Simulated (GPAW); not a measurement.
# Quasiparticle gap of MgO (P6_3mc) in GPAW, part 2 of 2

Wanted: ground state, empty states, screening and self-energy for MgO (P6_3mc).

GPAW 26.7.0; LDA and many-body steps on it, plane waves. Known limits of the many-body steps: not at the basis limit; coarse k mesh.

So far. Step 3 (Bands along the symmetry lines): The gap is 3.366 eV, as in the run before at this level. Step 4 (Empty states on the mesh, 3×3×4 mesh, 66 bands): On this mesh the gap is 3.366 eV.

**5. Screening and self-energy, 3×3×4 mesh, 56 bands, screening to 65 eV**

G0W0 replaces the xc potential by the self-energy, built once from these orbitals. Only a window of levels is corrected, while the sums run over the empty bands that the input names.

This step: G0W0 on LDA, plane waves, PAW.

The input, run.py:

```python
import json
import numpy as np
from gpaw.mpi import world
from gpaw.response.g0w0 import G0W0

gw = G0W0('full.gpw',
    filename='gw',
    kpts=[0],
    bands=(14, 18),
    ecut=65,
    nbands=56,
    integrate_gamma='WS',
    ppa=True)
gw.calculate()
res = {mode: {k: v for k, v in r.items() if k != 'sigma_eskwn'}
       for mode, r in gw.all_results.items()}

if world.rank == 0:
    with open('result.json', 'w') as f:
        json.dump(res, f, default=lambda x: x.tolist())
```

The run is started by

```console
> mpirun -n 4 gpaw python run.py
```

Numbers of over 12 decimals in the logs are rounded to 6 here.

Output:

```text
Using integrator: PointIntegrator
FrequencyGridDescriptor(from 0.000+0.000j to 0.000+27.211j eV, 2 points)
Nonperiodic BCs:  [False False False]
Using integrator: PointIntegrator
FrequencyGridDescriptor(from 0.000+0.000j to 0.000+27.211j eV, 2 points)
Nonperiodic BCs:  [False False False]
  ___  _ _ _
 |   || | | |
 | | || | | |
 |__ ||_____|
 |___|

BZ k-points: Symmetries present (total): 6

  [... matrices ...]
36 k-points: 3 x 3 x 4 Monkhorst-Pack grid + [0.000000,0.000000,1/8]
10 k-points in the irreducible part of the Brillouin zone
       k-points in crystal coordinates                weights
   0:     0.00000000    0.00000000    0.00000000          1/36
   1:     0.00000000    0.00000000    0.25000000          2/36
   2:     0.00000000    0.00000000    0.50000000          1/36
   3:     0.33333333    0.00000000   -0.25000000          6/36
   4:     0.33333333    0.00000000    0.00000000          6/36
   5:     0.33333333    0.00000000    0.25000000          6/36
   6:     0.33333333    0.00000000    0.50000000          6/36
   7:     0.33333333    0.33333333    0.00000000          2/36
   8:     0.33333333    0.33333333    0.25000000          4/36
   9:     0.33333333    0.33333333    0.50000000          2/36

Distributing spins, k-points and bands (1 x 1 x 4) over 4 processes
Number of blocks: 1

Quasi particle states:
k-points (IBZ indices): [0]
Band range: (14, 18)
  [... matrices ...]
Computational parameters:
Plane wave cut-off: 65 eV
Number of bands: 56
Coulomb cutoff: None
Broadening: 0.1 eV

fxc modes: GW
Kernel: RPA
Using Godby-Needs plasmon-pole approximation:
  Fitting energy: i*E0, E0 = 1.000 Hartree
Summing all q:

Calculating screened Coulomb potential
No Coulomb truncation
FrequencyGridDescriptor(from 0.000+0.000j to 0.000+27.211j eV, 2 points)
Removing empty qpoint cache files...

Calculating chi0 body with:
    Ground state adapter containing:
    Number of spins: 1
    Number of kpoints: 36
    Number of irreducible kpoints: 10
    Number of completely occupied states: 16
    Number of partially occupied states: 16
    Occupied states memory: 2.9296875 M / cpu

    Linear response parametrization:
    q_c: [0.0, 0.0, 0.0]
    Number of frequency points: 2
    Planewave cutoff: 65.0
    Number of bands: 56
    Number of planewaves: 55
    Broadening (eta): 1e-06
    comm.size: 4
    kncomm.size: 4
    blockcomm.size: 1

    Memory estimate of potentially large arrays:
        chi0_wGG: 0.092316 M / cpu
Integrating chi0 body.

Symmetries of q_c:
    Direct symmetries (Uq -> q): 6
    Indirect symmetries (TUq -> q): 6
In total 12 allowed symmetries.

  [... matrices ...]
10 groups of equivalent kpoints. 72.222222% reduction.

Integral kind: response function
Integrating chi0 head and wings.

Symmetries of q_c:
    Direct symmetries (Uq -> q): 6
    Indirect symmetries (TUq -> q): 6
In total 12 allowed symmetries.

  [... matrices ...]
10 groups of equivalent kpoints. 72.222222% reduction.

Integral kind: response function wings

Calculating chi0 body with:
    Ground state adapter containing:
    Number of spins: 1
    Number of kpoints: 36
    Number of irreducible kpoints: 10
    Number of completely occupied states: 16
    Number of partially occupied states: 16
    Occupied states memory: 2.9296875 M / cpu

[... the further q-points ...]

Results:
f:      Occupation numbers
eps:     KS-eigenvalues [eV]
vxc:     KS vxc [eV]
exx:     Exact exchange [eV]
sigma:   Self-energies [eV]
dsigma:  Self-energy derivatives
Z:       Renormalization factors
qp:      QP-energies [eV]

k-point 0 (0): (0.000, 0.000, 0.000)                GW
band       f     eps     vxc     exx   sigma  dsigma       Z      qp
                                                                   GW
  14   1.000   1.672 -20.167 -25.715   4.510  -0.263   0.792   0.851
  15   1.000   2.127 -20.566 -25.853   4.408  -0.261   0.793   1.431
  16   0.000   5.493 -12.106  -7.659  -2.989  -0.172   0.853   6.737
  17   0.000  10.456 -11.774  -6.174  -3.560  -0.177   0.849  12.188
```

The job ended after 11 s (4 MPI ranks of Arm Neoverse V1, shared host; peak memory 1 GiB; 44 s of CPU time).

Numbers from this step:

| Property | Result |
| --- | --- |
| G0W0 gap on the points computed | 5.307 eV |
| least direct G0W0 gap on the computed points | 5.307 eV |
| Z at the valence top | 0.7930 |
| Z at the conduction bottom | 0.8529 |
| starting gap on the mesh | 3.366 eV |
| k of the valence top | 0, 0, 0 |
| k of the conduction bottom | 0, 0, 0 |

The gap on the mesh goes from 3.37 eV to 5.31 eV, a correction of +1.94 eV.

Limits: finite bands, cutoff and mesh; coarse k mesh. v1 is the top filled band, c1 the lowest empty one. The levels before and after the correction (eV, zero at the valence-band top of each column):

```csv
,conduction bottom,valence top
Kohn-Sham,3.37,0.00
G0W0,5.31,0.00
```

```csv
,level,energy (eV)
Kohn-Sham,Γ v2,-0.455
Kohn-Sham,Γ v1,0.000
Kohn-Sham,Γ c1,3.366
Kohn-Sham,Γ c2,8.329
G0W0,Γ v2,-0.580
G0W0,Γ v1,0.000
G0W0,Γ c1,5.307
G0W0,Γ c2,10.758
```

**6. Where the time went**

Times are wall times on 4 MPI ranks of Arm Neoverse V1, shared host, good to a factor of about two.

```csv
step,time,share,memory (GiB)
ground state,12 s,25 %,0.8
bands along the symmetry lines,12 s,25 %,0.85
empty states on the mesh,12 s,26 %,0.75
screening and self-energy,11 s,24 %,1.0
```

**7. Results**

| Item | Value |
| --- | --- |
| LDA gap | 3.37 eV, direct |
| G0W0 gap on the mesh | 5.31 eV |
| GW settings | 3×3×4 mesh, 56 bands, screening to 65 eV, Godby-Needs plasmon pole |
| known limits | not at the basis limit; coarse k mesh |

What this shows: G0W0 moves the gap on the mesh from 3.37 eV to 5.31 eV (+1.94 eV), with Z of 0.79 and 0.85 at the edges. Only 1 of the mesh's irreducible points was corrected, so a valley elsewhere could overtake. Bands and cutoff are finite, so the gap is not at the basis limit. The miss can reach some tenths of an eV and take either sign; the mesh is an error of its own. These stock PAW sets were not made for GW. In the G0W0 run levels were corrected at 1 k point alone, so a gap called «on the mesh» is the least over those, and an edge elsewhere would be missed. The 3×3×4 mesh is coarse for this cell, which bears on the long-range parts of exchange and screening.

[Paths, hosts, dates, memory and timing lines, banners, echoed tables and standing remarks are left out of the program output.]

[Logs are printed without paths, hosts, clocks, repeated set-up lines and the standing remarks that a program may print on its own settings, such as how far it seeks lower states.]

[Runs of the session that timed out or met a known fault of the program may be left out.]

[Hosts, paths, dates, database ids (printed as entryN), source tags and the programs' standing remarks are cut or masked in the printed files.]
